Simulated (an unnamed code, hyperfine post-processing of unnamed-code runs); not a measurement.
# Reading the 7Li spectrum of LiFePO4

Calculated values: DFT, PBEsol+U, plane-wave PAW, default files (PAW set soft_2), collinear spin, scalar-relativistic (unnamed code), contact and point-dipole shifts scaled to 298 K with Θ = 0 K (a pure Curie law); spin-only moments, above the ordering temperature.

```cif
data_structure
_symmetry_space_group_name_H-M 'P 1'
_symmetry_Int_Tables_number 1
_cell_length_a 10.3244
_cell_length_b 6.0064
_cell_length_c 4.6901
_cell_angle_alpha 90.000
_cell_angle_beta 90.000
_cell_angle_gamma 90.000
_cell_volume 290.84
loop_
_atom_site_label
_atom_site_type_symbol
_atom_site_fract_x
_atom_site_fract_y
_atom_site_fract_z
_atom_site_occupancy
Fe1 Fe 0.71857 0.75000 0.02625 1
Fe2 Fe 0.78143 0.25000 0.52625 1
Fe3 Fe 0.21857 0.75000 0.47375 1
Fe4 Fe 0.28143 0.25000 0.97375 1
P5 P 0.90586 0.75000 0.58118 1
P6 P 0.59414 0.25000 0.08118 1
P7 P 0.40586 0.75000 0.91882 1
P8 P 0.09414 0.25000 0.41882 1
O9 O 0.16579 0.45446 0.28385 1
O10 O 0.33421 0.54554 0.78385 1
O11 O 0.66579 0.04554 0.21615 1
O12 O 0.83421 0.95446 0.71615 1
O13 O 0.83421 0.54554 0.71615 1
O14 O 0.66579 0.45446 0.21615 1
O15 O 0.33421 0.95446 0.78385 1
O16 O 0.16579 0.04554 0.28385 1
O17 O 0.54422 0.75000 0.79086 1
O18 O 0.95578 0.25000 0.29086 1
O19 O 0.04422 0.75000 0.70914 1
O20 O 0.45578 0.25000 0.20914 1
O21 O 0.90451 0.75000 0.25460 1
O22 O 0.59549 0.25000 0.75460 1
O23 O 0.40451 0.75000 0.24540 1
O24 O 0.09549 0.25000 0.74540 1
Li25 Li 0.00000 0.50000 0.00000 1
Li26 Li 0.50000 0.50000 0.50000 1
Li27 Li 0.50000 0.00000 0.50000 1
Li28 Li 0.00000 0.00000 0.00000 1
```

7Li MAS at 4.7 T (77.8 MHz), 60 kHz, 298 K; contact and dipolar shift alone, no orbital or quadrupolar part; lines under 1.5 % of the strongest are left out. Lines of the NMR spectrum (strongest = 100):

```
position (ppm)  intensity
       -1494.8        2.1
        -723.3         27
          48.1        100
         819.5         17
        1591.0        6.6
```

**Question.** Which lines are isotropic ones rather than spinning sidebands, and which Li atoms give them?

Sidebands are spaced by 771 ppm (the spinning rate over the resonance of 77.8 MHz). An isotropic line need not be the tallest: it is the area-weighted centre of its own family of sidebands, and the one that stays put when the rate is changed. Isotropic shifts: 48 ppm for atom 25 and the 3 atoms equivalent to it (6 Fe through links of 95 to 97° (4), 111° (2) and 122° (2)), reduced anisotropy 1299 ppm.

Measured cost: 44 s on 8 threads of Intel Xeon at 2.80GHz (Skylake/Cascade Lake), shared host (unnamed code, SCF and fields at the nuclei, PBEsol+U, spin-polarised, LiFePO4, 28 atoms, k-mesh 3×4×5, cutoff 420 eV).

[Logs are printed without paths, hosts, clocks, repeated set-up lines and the standing remarks that a program may print on its own settings, such as how far it seeks lower states.]

[Hosts, paths, dates, database ids (printed as entryN), source tags and the programs' standing remarks are cut or masked in the printed files.]
